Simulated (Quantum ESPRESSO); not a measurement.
# HfS2 (P-3m1): functionals and potentials for phonons, part 5 of 5

Aim: how far do the phonons of HfS2 (P-3m1) hang on the functional and the potentials?

Quantum ESPRESSO 7.5; DFT LDA, scalar-relativistic, plane waves, PseudoDojo norm-conserving pseudopotentials.

So far, highest mode moved by the LO-TO term (cm⁻¹): step 7 (modes along a direction of q (1 0 0)) 300; step 8 (q direction 0×0×1) 327; step 9 (q direction 1×1×1) 320; step 16 (PBE PseudoDojo norm-conserving, cell volume +25.1 %, q …) 314.

**19. Zone-centre response, PBEsol, PseudoDojo NC**

Level of this step: DFT PBEsol, scalar-relativistic, plane waves, PseudoDojo norm-conserving pseudopotentials (Quantum ESPRESSO).

It starts from a fresh copy of the ground state of step 18.

Contents of ph.in:

```
phonons
 &inputph
    prefix='x',
    outdir='./tmp',
    fildyn='g.dyn',
    tr2_ph=1.0d-18,
    epsil=.true.,
 /
0.000000000000 0.000000000000 0.000000000000
```

Launch:

```bash
> OMP_NUM_THREADS=1 mpirun -n 4 ph.x -nk 4 -in ph.in > ph.out
```

The program printed:

```text
[banners, grids, parts of the stress and lines that vanish by symmetry left out]
[banner, memory and clock lines left out]
Program PHONON v.7.5

[...]
Exchange-correlation= PBESOL
                           (   1   4  10   8   0   0   0)
[...]
kinetic-energy cut-off    =      58.0000  Ry
     charge density cut-off    =     232.0000  Ry
     convergence threshold     =      1.0E-18
[...]
Exchange-correlation= PBESOL
                           (   1   4  10   8   0   0   0)
[...]
q = (   0.0000000   0.0000000   0.0000000 )
     13 Sym.Ops. (with q -> -q+G )
     G cutoff =  270.8641  (  26839 G-vectors)     FFT grid: ( 36, 36, 60)
     number of k points=    43
[...]
Mode symmetry, D_3d (-3m)  point group:
[...]
Dielectric constant
[...]
End of electric fields calculation
          Dielectric constant in cartesian axis
          (      11.183773411       0.000000000       0.000000000 )
[...]
atom    2  S     Mean Z*:       -2.61158
[...]
atom    3  S     Mean Z*:       -2.61158
[...]
q = (    0.000000000   0.000000000   0.000000000 )
[...]
freq (    1) =      -0.090373 [THz] =      -3.014504 [cm-1]
     freq (    2) =      -0.085642 [THz] =      -2.856716 [cm-1]
     freq (    3) =      -0.085642 [THz] =      -2.856716 [cm-1]
     freq (    4) =       4.510175 [THz] =     150.443254 [cm-1]
     freq (    5) =       4.510175 [THz] =     150.443254 [cm-1]
     freq (    6) =       7.712693 [THz] =     257.267760 [cm-1]
     freq (    7) =       7.712693 [THz] =     257.267760 [cm-1]
     freq (    8) =       9.152431 [THz] =     305.292224 [cm-1]
     freq (    9) =       9.706900 [THz] =     323.787345 [cm-1]
[...]
Mode symmetry, D_3d (-3m)  point group:
     freq (   1-   1) =         -3.0  [cm-1]   --> A_2u L_2'       I
     freq (   2-   3) =         -2.9  [cm-1]   --> E_u  L_3'       I
     freq (   4-   5) =        150.4  [cm-1]   --> E_u  L_3'       I
     freq (   6-   7) =        257.3  [cm-1]   --> E_g  L_3        R
     freq (   8-   8) =        305.3  [cm-1]   --> A_2u L_2'       I
     freq (   9-   9) =        323.8  [cm-1]   --> A_1g L_1        R
```

Wall time 8 min (4 MPI ranks of Intel Xeon at 2.70GHz, shared host); 32 min of CPU time.

Numbers from this step:

```
miss of the charge sum rule                                       : 0.07709 e
largest acoustic frequency at the zone centre before the sum rule : -3.01 cm⁻¹
highest optical zone-centre mode (no LO-TO term)                  : 323.8 cm⁻¹
lowest optical zone-centre mode                                   : 150.4 cm⁻¹
mean high-frequency dielectric constant                           : 9.224
largest Born charge in size (third of the trace)                  : 5.205 e
```

Born charge (rows field, columns displacement), before the sum rule (e), principal values of the symmetric part by kind of site:

```tsv
atom	atoms with these values	low	middle	high	mean
Hf1	1	1.86	6.88	6.88	5.21
S2	2	-3.48	-3.48	-0.93	-2.63
```

In full for Hf1:

```
6.88 0.00 0.00
0.00 6.88 0.00
0.00 0.00 1.86
```

The acoustic modes at Γ come out as far as 3.0 cm⁻¹ from zero, where they should vanish, a small numerical error; the Born charges miss their sum rule by 0.077 e, too much: mesh or cutoff is short for the field response.

**20. Modes with the sum rule, PBEsol, PseudoDojo NC**

Contents of dynmat.in:

```
 &input
    fildyn='g.dyn',
    asr='crystal',
    fileig='dynmat.eig',
    lperm=.true.,
 /
```

Launch:

```bash
> dynmat.x -in dynmat.in > dynmat.out
```

The program printed:

```text
[banners, grids, parts of the stress and lines that vanish by symmetry left out]
[banner, memory and clock lines left out]
Program DYNMAT v.7.5

     Reading Dynamical Matrix from file g.dyn
     ...Force constants read
     ...epsilon and Z* read
     Acoustic Sum Rule: || Z*(ASR) - Z*(orig)|| =    6.303973E-02
     Acoustic Sum Rule: ||dyn(ASR) - dyn(orig)||=    1.738351E-04
     A direction for q was not specified:TO-LO splitting will be absent

     Polarizability (A^3 units)
     multiply by 0.267291 for Clausius-Mossotti correction
        53.832196    0.000000    0.000000
         0.000000   53.832196    0.000000
[...]
IR activities are in (D/A)^2/amu units

# mode   [cm-1]    [THz]      IR
    1     -0.00   -0.0000    0.0000
    2     -0.00   -0.0000    0.0000
[...]
8    305.27    9.1519    1.6976
    9    323.79    9.7069    0.0000

Electronic dielectric permittivity tensor (relative, adimensional)
[...]
... with zone-center polar mode contributions
[...]
-0.000000   44.265380   -0.000000
         0.000000   -0.000000    5.888507

[end of the log left out, with the tail of the file of modes that dynmat.x writes under the same name]
```

It took 0.74 s on 1 thread.

This step gave:

* mean static dielectric constant: 31.47

Unit eigenvectors of the mass-weighted matrix after the sum rule; no LO-TO term. The modes at Γ (shares of kinetic energy by element, %):

```tsv
mode	frequency (cm⁻¹)	symmetry	Hf %	S %
1	0.0	acoustic	74	26
2	0.0	acoustic	74	26
3	0.0	acoustic	74	26
4	150.4	Eu	26	74
5	150.4	Eu	26	74
6	257.3	Eg	0	100
7	257.3	Eg	0	100
8	305.3	A2u	26	74
9	323.8	A1g	0	100
```

With PBEsol and PseudoDojo NC the highest optical mode lies at 324 cm⁻¹, -3.3 % from the first level, in a cell 7.3 % larger.

**21. A frozen mode, PBEsol, PseudoDojo NC**

The atoms are moved along one mode, by 0.015 Å at most in any Cartesian component, and the restoring forces give its frequency without the response code: a check of the response kernel of this functional.

Contents of frozen.in:

```
 &control
    calculation='scf',
    prefix='x',
    outdir='./tmp',
    pseudo_dir='./pseudo',
    tprnfor=.true.,
 /
 &system
    ibrav=4,
    celldm(1)=6.78909099,
    celldm(3)=1.65414777,
    nat=3,
    ntyp=2,
    ecutwfc=58.0,
    occupations='fixed',
    nbnd=14,
 /
 &electrons
    conv_thr=1.0d-11,
    mixing_beta=0.7,
    electron_maxstep=100,
 /
ATOMIC_SPECIES
 Hf    178.4900  Hf.upf
 S      32.0600  S.upf
ATOMIC_POSITIONS crystal
 Hf     0.000000000   0.000000000   0.000000000
 S      0.666666667   0.333333333   0.759043862
 S      0.333333333   0.666666667   0.240956138
K_POINTS automatic
 9 9 4 0 0 0
```

Launch:

```bash
> OMP_NUM_THREADS=1 mpirun -n 4 pw.x -nk 4 -in frozen.in > frozen.out
```

The program printed:

```text
[banners, grids, parts of the stress and lines that vanish by symmetry left out]
[banner, memory and clock lines left out]
Program PWSCF v.7.5

[...]
kinetic-energy cutoff     =      58.0000  Ry
     charge density cutoff     =     232.0000  Ry
     scf convergence threshold =      1.0E-11
[...]
Exchange-correlation= PBESOL
                           (   1   4  10   8   0   0   0)
[...]
12 Sym. Ops., with inversion, found
[...]
number of k points=    43
[...]
End of self-consistent calculation
[...]
highest occupied, lowest unoccupied level (ev):     7.2472    8.2735
!    total energy              =    -157.18285208 Ry
[...]
convergence has been achieved in  13 iterations
[...]
atom    1 type  1   force =     0.00000000   -0.00000000    0.00000000
     atom    2 type  2   force =     0.00000000    0.00000000   -0.00726390
     atom    3 type  2   force =     0.00000000    0.00000000    0.00726390
     Total force =     0.010273     Total SCF correction =     0.000002

     XML data file, charge density, pseudopotentials, collected wavefunctions
```

Run time: 25 s. Hardware: 4 MPI ranks; 100 s of CPU time.

Read from the output:

```yaml
gap_on_the_k_mesh: 1.026 eV
frequency_from_the_forces: 324.9 cm⁻¹
frequency_from_linear_response: 323.8 cm⁻¹
```

The forces give 324.9 cm⁻¹ against 323.8 cm⁻¹ from linear response after the sum rule.

**22. A frozen mode, PBEsol, PseudoDojo NC**

The atoms are moved along one mode, by 0.015 Å at most in any Cartesian component, and the restoring forces give its frequency without the response code: a check of the response kernel of this functional.

Changes to frozen.in since step 21:

```diff
@@ -26,5 +26,5 @@
 ATOMIC_POSITIONS crystal
- Hf     0.000000000   0.000000000   0.000000000
- S      0.666666667   0.333333333   0.759043862
- S      0.333333333   0.666666667   0.240956138
+ Hf     0.000207411  -0.001732127   0.000000000
+ S      0.666089732   0.338154452   0.756519776
+ S      0.332756399   0.671487786   0.243480224
 K_POINTS automatic
```

The program printed:

```text
[banners, grids, parts of the stress and lines that vanish by symmetry left out]
[banner, memory and clock lines left out]
Program PWSCF v.7.5

[...]
kinetic-energy cutoff     =      58.0000  Ry
     charge density cutoff     =     232.0000  Ry
     scf convergence threshold =      1.0E-11
[...]
Exchange-correlation= PBESOL
                           (   1   4  10   8   0   0   0)
[...]
number of k points=   163
[...]
End of self-consistent calculation
[...]
highest occupied, lowest unoccupied level (ev):     7.2568    8.2546
!    total energy              =    -157.18296656 Ry
[...]
convergence has been achieved in  16 iterations
[...]
atom    1 type  1   force =    -0.00224386    0.00313584   -0.00000313
     atom    2 type  2   force =     0.00099488   -0.00161123   -0.00016887
     atom    3 type  2   force =     0.00124898   -0.00152460    0.00017200
     Total force =     0.004733     Total SCF correction =     0.000000

     XML data file, charge density, pseudopotentials, collected wavefunctions
```

Elapsed: 84 s, on 4 MPI ranks; 5.6 min of CPU time.

Numbers from this step:

```
gap on the k-mesh              : 0.9978 eV
frequency from the forces      : 151 cm⁻¹
frequency from linear response : 150.4 cm⁻¹
```

The forces give 151.0 cm⁻¹ against 150.4 cm⁻¹ from linear response after the sum rule.

**23. The LO-TO splitting (0 0 1)**

Contents of dynmat.in:

```
 &input
    fildyn='g.dyn',
    asr='crystal',
    fileig='dynmat.eig',
    q(1)=0.0,
    q(2)=0.0,
    q(3)=1.0,
 /
```

Launch:

```bash
> dynmat.x -in dynmat.in > dynmat.out
```

The program printed:

```text
[banners, grids, parts of the stress and lines that vanish by symmetry left out]
[banner, memory and clock lines left out]
Program DYNMAT v.7.5

     Reading Dynamical Matrix from file g.dyn
     ...Force constants read
     ...epsilon and Z* read
     Acoustic Sum Rule: || Z*(ASR) - Z*(orig)|| =    6.303973E-02
     Acoustic Sum Rule: ||dyn(ASR) - dyn(orig)||=    1.738351E-04

     Polarizability (A^3 units)
     multiply by 0.267291 for Clausius-Mossotti correction
        53.832196    0.000000    0.000000
         0.000000   53.832196    0.000000
         0.000000   -0.000000   22.749284

     IR activities are in (D/A)^2/amu units

# mode   [cm-1]    [THz]      IR
    1     -0.00   -0.0000    0.0000
    2      0.00    0.0000    0.0000
[...]
8    321.67    9.6433    1.6976
    9    323.79    9.7069    0.0000

[end of the log left out, with the tail of the file of modes that dynmat.x writes under the same name]
```

Wall time 0.71 s (1 thread).

Numbers from this step:

```
highest mode moved by the LO-TO term : 321.7 cm⁻¹
```

Zone-centre frequencies as printed; negative means imaginary. Modes:

```tsv
mode	frequency (cm⁻¹)
1	0
2	0
3	0
4	150.4
5	150.4
6	257.3
7	257.3
8	321.7
9	323.8
```

The field moves one mode, from 305 to 322 cm⁻¹; the others stay.

**24. All levels side by side**

Crystal sum rule. Levels:

```tsv
functional	potentials	ecutwfc (Ry)	k mesh	volume (Å³/atom)	pressure (GPa)	gap (eV)	optical mode 1 (cm⁻¹)	optical mode 2 (cm⁻¹)	optical mode 3 (cm⁻¹)	optical mode 4 (cm⁻¹)	optical mode 5 (cm⁻¹)	optical mode 6 (cm⁻¹)	mean ε∞	CPU time (s)
LDA	PseudoDojo norm-conserving	58	9x9x4	20.64	-0.01	0.654	154.7	154.7	265	265	308.6	334.8	10.75	1362
PBE	PseudoDojo norm-conserving	58	9x9x4	25.83	0.01	1.292	141.7	141.7	249.8	249.8	301.8	314.9	7.125	2109
PBEsol	PseudoDojo norm-conserving	58	9x9x4	22.14	0	0.994	150.4	150.4	257.3	257.3	305.3	323.8	9.224	1997
```

**25. What came out**

```
space group after relaxation                                                            : P-3m1
volume per atom                                                                         : 20.6 Å³
gap on the k-mesh                                                                       : 0.654 eV
highest optical zone-centre mode (no LO-TO term)                                        : 334.8 cm⁻¹
lowest optical zone-centre mode                                                         : 154.7 cm⁻¹
highest mode moved by the LO-TO term (probably not converged in the k mesh)             : 326.9 cm⁻¹
mean high-frequency dielectric constant (probably not converged in the k mesh)          : 10.7
largest Born charge in size (third of the trace) (probably not converged in the k mesh) : 5.41 e
mean static dielectric constant (probably not converged in the k mesh)                  : 34.5
imaginary optical modes at the zone centre, first level (no q mesh in this session)     : none
highest listed optical mode, LDA with PseudoDojo NC                                     : 334.8 cm⁻¹
highest listed optical mode, PBE with PseudoDojo NC                                     : 314.9 cm⁻¹
highest listed optical mode, PBEsol with PseudoDojo NC                                  : 323.8 cm⁻¹
```

Counted from their means, the levels span 22.7 % in volume and 6.1 % in the highest listed mode. Levels with a larger cell give a softer mode. ε∞ runs from 7.125 to 10.75 over the levels. At the LDA level the optical modes of HfS2 (P-3m1) at the zone centre (no LO-TO term) run from 155 to 335 cm⁻¹. Along the directions run, the highest mode that the macroscopic field moves lies at 327 cm⁻¹. Lattice motion raises the mean dielectric constant from 10.75 to 34.52. The Born charges miss their sum rule by 0.099 e, a sign that the k mesh or the cutoff is short for the field response. ε∞, the Born charges and what follows from them are probably not converged in the k mesh. Of the 6 optical modes, 3 are infrared active alone and 3 are Raman active alone; inversion symmetry keeps the two sets apart. These are harmonic frequencies at zero temperature: anharmonic shifts and linewidths and thermal expansion are left out. Spin-orbit coupling is left out, which can matter for the heavy elements here. The structure comes from a database and need not be the phase that is stable at ambient conditions.

Calculation against experiment:

```
                                      quantity  measured  LDA PseudoDojo norm-conserving, Quantum ESPRESSO  PBE PseudoDojo norm-conserving, Quantum ESPRESSO  PBEsol PseudoDojo norm-conserving, Quantum ESPRESSO
                        lattice constant a (Å)      3.63                                    3.549 (-2.2 %)                                    3.651 (+0.6 %)                                       3.593 (-1.0 %)
                        lattice constant c (Å)      5.86                                    5.675 (-3.2 %)                                   6.714 (+14.6 %)                                       5.943 (+1.4 %)
             band gap (gap on the k-mesh) (eV)      1.96                                   0.65 (-1.31 eV)                                   1.29 (-0.67 eV)                                      0.99 (-0.97 eV)
     Raman mode, Eg (in-plane) at Gamma (cm⁻¹)     260.8                                      265 (+1.6 %)                                      250 (-4.2 %)                                         257 (-1.3 %)
Raman mode, A1g (out-of-plane) at Gamma (cm⁻¹)     337.4                                      335 (-0.8 %)                                      315 (-6.7 %)                                         324 (-4.0 %)
```

Measured values from pmc:9565717 (2022), arxiv:2210.12074 (2022) and arxiv:2212.05924 (2022).

**Verdict.** The lattice constant a is off by -2.2 % at LDA PseudoDojo norm-conserving, Quantum ESPRESSO: a clear miss. Of the levels listed, nearest comes PBE PseudoDojo norm-conserving, Quantum ESPRESSO (+0.6 %). The lattice constant c is off by -3.2 % at LDA PseudoDojo norm-conserving, Quantum ESPRESSO: a clear miss. Of the levels listed, nearest comes PBEsol PseudoDojo norm-conserving, Quantum ESPRESSO (+1.4 %). The band gap is off by -1.31 eV at LDA PseudoDojo norm-conserving, Quantum ESPRESSO. Of the levels listed, nearest comes PBE PseudoDojo norm-conserving, Quantum ESPRESSO (-0.67 eV). Local and semilocal functionals usually give gaps below the measured ones. The computed gap is read on a k-mesh, which can miss the band edges. Spin-orbit coupling, left out here, can change the gap with such heavy elements. Zero-point and thermal motion shift the measured gap. The Raman mode is off by +1.6 % at LDA PseudoDojo norm-conserving, Quantum ESPRESSO: good agreement. The Raman mode is off by -0.8 % at LDA PseudoDojo norm-conserving, Quantum ESPRESSO: good agreement. The grades are ours: good and fair within 0.7 and 1.5 % for the lattice constant a, 0.8 and 2 % for the lattice constant c and 3 and 7 % for the Raman mode. For lattice constants and Raman mode the calculation has a static lattice, without zero-point motion or thermal expansion (measured at up to 300 K). Limits of convergence are named above.

[Host names and launcher messages were left out of these logs when they were recorded.]

[Logs are printed without paths, hosts, clocks, repeated set-up lines and the standing remarks that a program may print on its own settings, such as how far it seeks lower states.]

[Hosts, paths, dates, database ids (printed as entryN), source tags and the programs' standing remarks are cut or masked in the printed files.]
